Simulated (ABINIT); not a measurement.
MoS2 (P6_3/mmc), treated twice.

The database entry behind the starting cell differs from later determinations by our own check (about 0.3 % long), so it need not match the best structure at ambient conditions.

Symmetry: P6_3/mmc, No. 194, hexagonal system. The conventional cell has a = 3.169 Å, b = 3.169 Å, c = 12.324 Å, α = 90.00°, β = 90.00°, γ = 120.00°. Nearest to Mo lie 6 S at 2.41 Å. Nearest to S lie 3 Mo at 2.41 Å. Farther neighbours and most contacts between anions are not listed.

```
Mo S
1.0
     3.16900    0.00000    0.00000
    -1.58450    2.74443    0.00000
     0.00000    0.00000   12.32400
Mo S
2 4
Direct
  0.33333 0.66667 0.25000
  0.66667 0.33333 0.75000
  0.33333 0.66667 0.62300
  0.66667 0.33333 0.12300
  0.33333 0.66667 0.87700
  0.66667 0.33333 0.37700
```

The cell and positions come from the Crystallography Open Database and are kept as given unless a step says otherwise.

The first (ABINIT, G0W0 on PBE, norm-conserving files, 6×6×1 mesh, 112 bands, screening to 95.2 eV, Godby-Needs plasmon pole) moved the gap on the mesh from 0.89 eV to 1.18 eV.

Question: What gap does the second give (ABINIT, G0W0 on PBE, norm-conserving files, 6×6×1 mesh, 306 bands, screening to 176.9 eV, Godby-Needs plasmon pole)?

1.22 eV, that is +0.04 eV from the first. More bands and a higher cutoff deepen the correlation part, unequally for the two edges.

In the G0W0 run levels were corrected at 3 k points alone, so a gap called «on the mesh» is the least over those, and an edge elsewhere would be missed.

The 6×6×1 mesh is coarse for this cell, which bears on the long-range parts of exchange and screening.

Wall times in the study that this comes from, which may hold more runs than are used here (ABINIT, PBE, MoS2, 6 atoms, cutoff 36 Ha), all on 8 MPI ranks of Intel Xeon Platinum 8259CL at 2.50GHz (Skylake/Cascade Lake), shared host:

| run | k-mesh | bands | screening cutoff | frequencies | wall time |
| --- | --- | --- | --- | --- | --- |
| SCF | 6×6×2 | – | – | – | 50 s |
| states at fixed density | 6×6×1 | 784 | – | – | 19 min |
| screening | 6×6×1 | 112 | 3.5 Ha | plasmon pole | 1.7 min |
| G0W0 self-energy | 6×6×1 | 112 | 3.5 Ha | plasmon pole | 18 s |
| screening | 6×6×1 | 306 | 6.5 Ha | plasmon pole | 5.9 min |
| G0W0 self-energy | 6×6×1 | 306 | 6.5 Ha | plasmon pole | 1.9 min |

Each time is that of one step. Some steps read the files of earlier runs, which need not all be listed here.

[Paths, hosts, dates, memory and timing lines, banners, echoed tables and standing remarks are left out of the program output.]

[Logs are printed without paths, hosts, clocks, repeated set-up lines and the standing remarks that a program may print on its own settings, such as how far it seeks lower states.]

[Runs of the session that timed out or met a known fault of the program may be left out.]

[Hosts, paths, dates, database ids (printed as entryN), source tags and the programs' standing remarks are cut or masked in the printed files.]

[G0W0 gaps are taken among the corrected bands and points alone; a level outside them can change the order at an edge.]

[Where the unnamed code stands beside ABINIT at settings called matched, ABINIT's density can come from a denser mesh and the files from another edition; pairs whose starting gaps differed by over 0.03 eV were left out, so agreement reads better than it is.]
